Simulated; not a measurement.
# Ga2Se3 (Cc): relaxation for a chemical potential

Aim: the relaxed structure and energy per atom of Ga2Se3 (Cc), a reference for formation energies.

Program: an electronic-structure code. Level of theory: plane-wave PAW DFT, PBEsol; relaxation of a reference phase for chemical potentials; PAW set soft_1. Results are calculated unless marked as measured.

**1. The structure**

Symmetry: Cc, No. 9, monoclinic system. Conventional cell: a = 6.725 Å, b = 11.810 Å, c = 6.691 Å, α = 90.00°, β = 108.68°, γ = 90.00°. Nearest to Ga lie 4 Se at 2.35 to 2.47 Å. Ga has 4 Se at 2.34 to 2.46 Å nearest. Nearest to Se lie 3 Ga at 2.45 to 2.46 Å. Nearest to Se lie 2 Ga at 2.34 to 2.35 Å. Nearest to Se lie 3 Ga at 2.46 to 2.47 Å. Farther neighbours and most contacts between anions are not listed.

**2. Reference phase**

Cell and atoms are relaxed together, until forces and stress fall under their thresholds.

Input file pbesol/input.yaml:

```yaml
crystal:
  lattice:
    - [3.362397, -5.9052291, 0.0]
    - [3.362397, 5.9052291, 0.0]
    - [-2.1429845, 0.0, 6.3385548]
  atoms:
    - { symbol: Ga, position: [0.78234816, 0.27937568, 0.50424219] }
    - { symbol: Ga, position: [0.27937568, 0.78234816, 0.00424219] }
    - { symbol: Ga, position: [0.41436083, 0.58543233, 0.50132712] }
    - { symbol: Ga, position: [0.58543233, 0.41436083, 0.00132712] }
    - { symbol: Se, position: [0.58384756, 0.74041649, 0.88678089] }
    - { symbol: Se, position: [0.74041649, 0.58384756, 0.38678089] }
    - { symbol: Se, position: [0.04838207, 0.21844, 0.36395532] }
    - { symbol: Se, position: [0.21844, 0.04838207, 0.86395532] }
    - { symbol: Se, position: [0.38628118, 0.90157152, 0.39127649] }
    - { symbol: Se, position: [0.90157152, 0.38628118, 0.89127649] }
basis:
  ecutwfc: 420
  xc_grid: 2
hamiltonian:
  xc: pbesol
  pseudopotentials: { kind: paw, paw: { folder: soft_1 }, xc_functional: pbe }
kpoints:
  mp_grid: { grid: [5, 5, 4] }
scf:
  occupations: { method: fermi_dirac, width: 0.01 }
  max_iter: 150
output:
  forces: true
  stress: true
relax:
  f_tol: 0.01
  max_steps: 60
  cell: {}
checkpoint:
  write: "../pbesol.run"
  compress: false
  write_wavefunctions: false
  write_every: 100000
```

Launch:

```bash
> dft run input.yaml --threads 4 --pin off --max-ram 6594MiB --backend cpu --events-out ev --progress --plain --runs-dir out
```

Numbers of over 12 decimals in the logs are rounded to 6 here.

Output:

```text
[... repeated set-up lines and file paths are left out, and long positions are rounded to six places ...]
Engine: dft, aarch64-unknown-linux-gnu
Pseudopotentials: kind: paw
Pseudopotential: Ga, paw, valence charge 13, recommended cutoff 420 eV (normal), soft_1/Ga.paw
Pseudopotential: Se, paw, valence charge 16, recommended cutoff 420 eV (normal), soft_1/Se.paw
Functional definition: PBEsol
  exchange = pbesol_x
  correlation = pbesol_c
Crystal: 10 atoms, lattice volume = 251.713 Å³
Basis set: ecut = 420 eV, 4945 PW (Γ), exchange–correlation on 96×96×90 points (8 copies of the dense FFT grid, shifted against one another)
Bands: 89, of which v1, the nominal top of the filled ones, is band 74 counted from 1 (73 counted from 0)
Symmetry: 2 space group operations
Space group: Cc (ITA 9), of the structure as read, at distance tolerance 6.3e-5 Å
k-points: 33 of 100 (time reversal used)
Non-local potential: Ga, projectors of the file, l = 0: 2, l = 1: 2, l = 2: 3, l = 3: 1
Non-local potential: Se, projectors of the file, l = 0: 2, l = 1: 2, l = 2: 3, l = 3: 1
PAW form: soft (Blöchl's): semilocal exchange-correlation on the pseudo side does not see the compensation charge
PAW frozen core: Ga, regenerated for the run's functional, and the local potential with it (the file was generated under x = pbe(κ = 0.804, μ = 0.219515), c = pbe(β = 0.066725))
PAW frozen core: Se, regenerated for the run's functional, and the local potential with it (the file was generated under x = pbe(κ = 0.804, μ = 0.219515), c = pbe(β = 0.066725))
PAW one-centre angular grid: Ga, 590 points (default); XC on 64 Gauss nodes
PAW one-centre angular grid: Se, 590 points (default); XC on 64 Gauss nodes
Initial density: superposition of atomic densities (chi_scale 0.1, normalization cell, long waves kept (reshape's long-wave potential 0.06 eV rms))
Initial wavefunctions: pseudopotential atomic-orbital guess
Functional: x = pbesol(κ = 0.804, μ = 0.123457), c = pbesol(β = 0.046)
SCF iter   1: F=—  HF=-47525.903813 eV  |F-HF|=—  |Δ(HF+E_count)|=         —  Δρ=5.43e-2  dr2=6.15e0  ethr=3.10e-3  ⟨swp⟩=6.0  Hψ=10642  notcnv=0
preconditioner: auto → Resta (q_TF=auto, 2.497 Å⁻¹)  ε∞=3.1  [insulator: Δε(μ)=1.039 eV  Ē_g=15.106 eV  σ=0.010 eV  W_gap=1.00  n_scr=68 (ndim 8)  ℏωp=22.0 eV  f_vac=0.028  D(μ)=0.00/eV (n_scr^D=0)  ε∞_Penn≈3.1]
SCF iter   2: F=—  HF=-47524.164976 eV  |F-HF|=—  |Δ(HF+E_count)|=    1.74e0  Δρ=2.26e-2  dr2=8.79e-1  ethr=3.10e-3  ⟨swp⟩=2.5  Hψ=5054  notcnv=0  defer=324
SCF iter   3: F=—  HF=-47523.754801 eV  |F-HF|=—  |Δ(HF+E_count)|=   4.10e-1  Δρ=9.54e-3  dr2=1.70e-1  ethr=5.94e-4  ⟨swp⟩=2.0  Hψ=4236  notcnv=0  defer=324
SCF iter   4: F=—  HF=-47523.676055 eV  |F-HF|=—  |Δ(HF+E_count)|=   7.87e-2  Δρ=2.17e-3  dr2=1.37e-2  ethr=1.15e-4  ⟨swp⟩=2.9  Hψ=4320  notcnv=0  defer=324
SCF iter   5: F=—  HF=-47523.682206 eV  |F-HF|=—  |Δ(HF+E_count)|=   6.15e-3  Δρ=6.43e-4  dr2=1.56e-3  ethr=9.28e-6  ⟨swp⟩=2.0  Hψ=4236  notcnv=0  defer=324
SCF iter   6: F=—  HF=-47523.682984 eV  |F-HF|=—  |Δ(HF+E_count)|=   7.78e-4  Δρ=1.77e-4  dr2=1.20e-4  ethr=1.05e-6  ⟨swp⟩=2.0  Hψ=5226  notcnv=0  defer=324
SCF iter   7: F=—  HF=-47523.682976 eV  |F-HF|=—  |Δ(HF+E_count)|=   7.40e-6  Δρ=8.07e-5  dr2=1.57e-5  ethr=8.09e-8  ⟨swp⟩=2.0  Hψ=5055  notcnv=0  defer=324
SCF iter   8: F=—  HF=-47523.682974 eV  |F-HF|=—  |Δ(HF+E_count)|=   1.74e-6  Δρ=2.29e-5  dr2=2.35e-6  ethr=1.06e-8  ⟨swp⟩=2.0  Hψ=5379  notcnv=0  defer=324
SCF iter   9: F=—  HF=-47523.682975 eV  |F-HF|=—  |Δ(HF+E_count)|=   8.60e-7  Δρ=7.67e-6  dr2=1.52e-7  ethr=1.59e-9  ⟨swp⟩=2.0  Hψ=4395  notcnv=0  defer=324
SCF iter  10: F=-47523.682975 eV  HF=-47523.682975 eV  |F-HF|=4.06e-8  |Δ(HF+E_count)|=   1.13e-7  Δρ=2.89e-6  dr2=2.20e-8  ethr=6.76e-11  ⟨swp⟩=5.0  Hψ=10767  notcnv=0
SCF 1 converged in 10 iterations: F = -47523.682975 eV  dr2 = 2.20e-8
  greatest PAW one-centre occupation: 1.000 electrons in one spin orbital (limit 2), on the Se atom at site 6 (counted from 0), in its partial waves of l = 2
relax step   1: F+E_penalty+E_count = -47523.68297545 eV  Δ(F+E_penalty+E_count) = +0.000e0 eV  max|allowed force component| = 1.181e-1 eV/Å  Δτ_max = 0.0000 Å  P = -0.512 GPa  Ω = 251.713 Å³  (10 SCF iters, dr2 threshold 1.00e-7 eV, accepted)
[... the SCF cycles and remarks between the steps are left out from here to the last step ...]
relax step   2: F+E_penalty+E_count = -47523.71116061 eV  Δ(F+E_penalty+E_count) = -2.819e-2 eV  max|allowed force component| = 8.535e-2 eV/Å  Δτ_max = 0.0805 Å  P = +0.316 GPa  Ω = 240.270 Å³  energy of the carried Pulay correction = +1.609e-3 eV  (7 SCF iters, dr2 threshold 1.00e-6 eV, accepted)
relax step   3: F+E_penalty+E_count = -47523.71980955 eV  Δ(F+E_penalty+E_count) = -8.649e-3 eV  max|allowed force component| = 2.060e-2 eV/Å  Δτ_max = 0.0269 Å  P = +0.001 GPa  Ω = 243.705 Å³  energy of the carried Pulay correction = +1.118e-3 eV  (6 SCF iters, dr2 threshold 5.61e-7 eV, accepted)
relax step   4: F+E_penalty+E_count = -47523.72018050 eV  Δ(F+E_penalty+E_count) = -3.709e-4 eV  max|allowed force component| = 1.264e-2 eV/Å  Δτ_max = 0.0059 Å  P = +0.009 GPa  Ω = 243.437 Å³  energy of the carried Pulay correction = +1.156e-3 eV  (5 SCF iters, dr2 threshold 2.65e-8 eV, accepted)
relax step   5: F+E_penalty+E_count = -47523.72035647 eV  Δ(F+E_penalty+E_count) = -1.760e-4 eV  max|allowed force component| = 1.607e-3 eV/Å  Δτ_max = 0.0067 Å  P = -0.003 GPa  Ω = 243.355 Å³  energy of the carried Pulay correction = +1.168e-3 eV  (6 SCF iters, dr2 threshold 9.98e-9 eV, accepted)
Basis set: ecut = 420 eV, 4743 PW (Γ), exchange–correlation on 90×90×90 points (8 copies of the dense FFT grid, shifted against one another)
Initial wavefunctions: pseudopotential atomic-orbital guess (no wavefunctions were taken with the density)
iter 1 solved again at ethr=1.25e-7 eV; its pass at ethr=3.10e-3 eV (dr2=1.85e-4 eV) is discarded
SCF iter   1: F=—  HF=-47523.719175 eV  |F-HF|=—  |Δ(HF+E_count)|=         —  Δρ=3.62e-5  dr2=1.03e-6  ethr=1.25e-7  ⟨swp⟩=3.0  Hψ=18435  notcnv=0
SCF iter   2: F=—  HF=-47523.719139 eV  |F-HF|=—  |Δ(HF+E_count)|=   3.66e-5  Δρ=3.40e-5  dr2=1.19e-6  ethr=6.98e-10  ⟨swp⟩=2.0  Hψ=5369  notcnv=0
SCF iter   3: F=—  HF=-47523.719139 eV  |F-HF|=—  |Δ(HF+E_count)|=  2.04e-10  Δρ=4.76e-6  dr2=3.03e-8  ethr=6.98e-10  ⟨swp⟩=2.0  Hψ=3927  notcnv=0
SCF iter   4: F=—  HF=-47523.719139 eV  |F-HF|=—  |Δ(HF+E_count)|=   1.38e-7  Δρ=1.04e-6  dr2=1.52e-9  ethr=2.05e-11  ⟨swp⟩=2.9  Hψ=4521  notcnv=0
SCF iter   5: F=—  HF=-47523.719139 eV  |F-HF|=—  |Δ(HF+E_count)|=   4.21e-9  Δρ=5.69e-7  dr2=2.77e-10  ethr=1.02e-12  ⟨swp⟩=2.0  Hψ=5379  notcnv=0
SCF iter   6: F=-47523.719139 eV  HF=-47523.719139 eV  |F-HF|=1.46e-11  |Δ(HF+E_count)|=   1.59e-9  Δρ=1.08e-7  dr2=1.72e-11  ethr=1.00e-12  ⟨swp⟩=5.0  Hψ=11101  notcnv=0
SCF 6 converged in 6 iterations: F = -47523.719139 eV  dr2 = 1.72e-11
relax step   6: F+E_penalty+E_count = -47523.71913860 eV  Δ(F+E_penalty+E_count) = +1.218e-3 eV  max|allowed force component| = 1.565e-3 eV/Å  Δτ_max = 0.0000 Å  P = -0.002 GPa  Ω = 243.355 Å³  stress off target by 1.32e-2 GPa  SCF on the basis re-selected at this cell (its energy is not comparable with the rows above)  (6 SCF iters)
basis re-selected at this cell: Δ(F+E_penalty+E_count) = +1.218e-3 eV, ΔP = +0.001 GPa vs the last step (what re-selecting the basis moved, of the pressure what is left beyond the Pulay correction that the steps carried, after the strain that the cell walked [...]
SCF converged after 6 iterations
Free energy (F): -47523.719139 eV
Harris-Foulkes:  -47523.719139 eV  (|F-HF|=1.46e-11)
Internal energy: -47523.719139 eV  (E = F + TS)
E sigma→0 (E₀):  -47523.719139 eV
Fermi energy:    7.390764 eV
--- Per-component energies (eV) ---
  E_band       = -2692.025634
  E_kinetic    = 1110.023875
  E_local      = -22796.189131  (includes V_loc(G=0)·N_el)
  E_nonlocal   = -2482.414210
  E_hartree    = 12505.275431
  E_xc         = -756.402628
  E_vxc        = -763.157042  (∫ρ·V_xc dr)
  E_paw        = -20330.057241  (= ΣΔE_a)
  E_vpaw       = -2770.837183  (= ΣTr[D̂ρ^β])
  E_aug_tail   = -0.003146  (compensation charges beyond the density's cutoff)
  E_ewald      = -14783.454717
  E_core_change = 9.502627  (= ΣΔE_core)
  E_smearing   = -0.000000  (= −TS)
  E_closure    = -0.000000  (closes the sum)
  Σ components = -47523.719139   (vs F -47523.719139, Δ=0.00e0)
--- Forces (eV/Å), atoms counted from 1 ---
  atom   1  Ga    -0.00025497    -0.00147458    -0.00022215
  atom   2  Ga    -0.00025497     0.00147458    -0.00022215
  atom   3  Ga    -0.00106150    -0.00137541     0.00071493
  atom   4  Ga    -0.00106150     0.00137541     0.00071493
  atom   5  Se     0.00111432    -0.00018671     0.00005688
  atom   6  Se     0.00111432     0.00018671     0.00005688
  atom   7  Se     0.00062871     0.00156482     0.00026611
  atom   8  Se     0.00062871    -0.00156482     0.00026611
  atom   9  Se    -0.00042668    -0.00024963    -0.00081604
  atom  10  Se    -0.00042668     0.00024963    -0.00081604
  max |Σ_I F_I| component: 5.24e-7 eV/Å
--- Stress (GPa, compression-positive) ---
        0.000053      -0.000000      -0.010115
       -0.000000      -0.010576       0.000000
       -0.010115       0.000000       0.005373
  P = ⅓ Tr σ = -0.0017 GPa (-0.017 kbar)
--- Relaxed structure (5 steps of the walk, 5 accepted, 1 SCFs on fresh bases) ---
  F+E_penalty+E_count = -47523.71913860 eV   max|allowed force component| = 1.565e-3 eV/Å   (the final SCF, on the basis selected at the relaxed cell)
  cell:  # Å, volume = 243.3546 Å³
    - [3.324676, -5.826465, -0.00585965]
    - [3.324676, 5.826465, -0.00585965]
    - [-2.129989, 1.5317072653350645e-17, 6.285134]
  atoms:
    - { symbol: Ga, position: [0.781670, 0.278959, 0.504983] }
    - { symbol: Ga, position: [0.278959, 0.781670, 0.004983] }
    - { symbol: Ga, position: [0.414269, 0.585817, 0.501153] }
    - { symbol: Ga, position: [0.585817, 0.414269, 0.001153] }
    - { symbol: Se, position: [0.593279, 0.748983, 0.889155] }
    - { symbol: Se, position: [0.748983, 0.593279, 0.389155] }
    - { symbol: Se, position: [0.046194, 0.210950, 0.358290] }
    - { symbol: Se, position: [0.210950, 0.046194, 0.858290] }
    - { symbol: Se, position: [0.377298, 0.903037, 0.394001] }
    - { symbol: Se, position: [0.903037, 0.377298, 0.894001] }
```

The job ended after 1.9 min (4 threads of Arm Neoverse V1, shared host; peak memory 1 GiB; 7.3 min of CPU time).

Step by step:

| step | energy less that of the first step (eV) | largest force component (eV/Å) | pressure (GPa) | volume (Å³) |
| --- | --- | --- | --- | --- |
| 1 | 0.0000 | 0.1181 | -0.51 | 251.71 |
| 2 | -0.0282 | 0.0853 | 0.32 | 240.27 |
| 3 | -0.0368 | 0.0206 | 0.00 | 243.71 |
| 4 | -0.0372 | 0.0126 | 0.01 | 243.44 |
| 5 | -0.0374 | 0.0016 | 0.00 | 243.35 |
| 6* | -0.0362 | 0.0016 | 0.00 | 243.35 |

Relaxation steps marked * repeat the geometry before them on a plane-wave basis chosen anew for their cell, so energy and pressure can jump there.

Forces are held to the 2 operations that the run works with; a distortion that breaks them can't arise in this run.

| cell as run | before | after | change |
| --- | --- | --- | --- |
| a (Å) | 6.795 | 6.708 | -1.3 % |
| b (Å) | 6.795 | 6.708 | -1.3 % |
| c (Å) | 6.691 | 6.636 | -0.8 % |
| α (°) | 99.12 | 99.20 | +0.1 % |
| β (°) | 99.12 | 99.20 | +0.1 % |
| γ (°) | 120.69 | 120.58 | -0.1 % |
| volume (Å³/atom) | 25.17 | 24.34 | -3.3 % |

The atoms that moved most (Å, as changes of fractional coordinates times the final cell):

| atom | dx | dy | dz | length |
| --- | --- | --- | --- | --- |
| Se10 | -0.031 | -0.061 | 0.017 | 0.070 |
| Se9 | -0.031 | 0.061 | 0.017 | 0.070 |
| Se5 | 0.055 | -0.005 | 0.015 | 0.057 |
| Se6 | 0.055 | 0.005 | 0.015 | 0.057 |
| Se8 | -0.020 | 0.031 | -0.036 | 0.051 |
| Se7 | -0.020 | -0.031 | -0.036 | 0.051 |
| Ga2 | -0.005 | -0.002 | 0.005 | 0.007 |
| Ga1 | -0.005 | 0.002 | 0.005 | 0.007 |

The relaxed structure:

```xyz
10
Lattice="3.3247 -5.8265 -0.0059 3.3247 5.8265 -0.0059 -2.1300 0.0000 6.2851" Properties=species:S:1:pos:R:3 pbc="T T T"
Ga    2.4506   -2.9290    3.1677
Ga    3.5156    2.9290    0.0251
Ga    2.2575    0.9995    3.1440
Ga    3.3225   -0.9995    0.0014
Se    2.5687    0.9072    5.5806
Se    3.6337   -0.9072    2.4380
Se    0.0918    0.9599    2.2504
Se   -0.9732   -0.9599    5.3930
Se    3.4175    3.0632    2.4688
Se    2.3525   -3.0632    5.6114
```

This step gave:

```
energy per atom on the program's zero : -4752.3719 eV
```

The relaxation ends with a largest force component of 0.0016 eV/Å and a pressure of 0.00 GPa.

**3. Results**

```json
{"formation energy from Ga (alpha-Ga (Cmce)) and Se (trigonal (grey) selenium)": "-0.560 eV/atom", "volume per atom, start and end": "25.17 and 24.34 Å³", "cell vectors at the end, lengths": "6.708, 6.708, 6.636 Å"}
```

In words: The cell shrank by 3.3 % in volume. From the first step to the last the energy fell by 0.036 eV, across changes of basis, and the largest move was 0.07 Å (Se9 and 1 other atom alike). The energy per atom is on the program's own zero and has a meaning only in differences between runs alike.

[Logs are printed without paths, hosts, clocks, repeated set-up lines and the standing remarks that a program may print on its own settings, such as how far it seeks lower states.]

[Elemental Th, Pa, Ac and Ra were run at their measured lattice, without relaxation.]

[Hosts, paths, dates, database ids (printed as entryN), source tags and the programs' standing remarks are cut or masked in the printed files.]
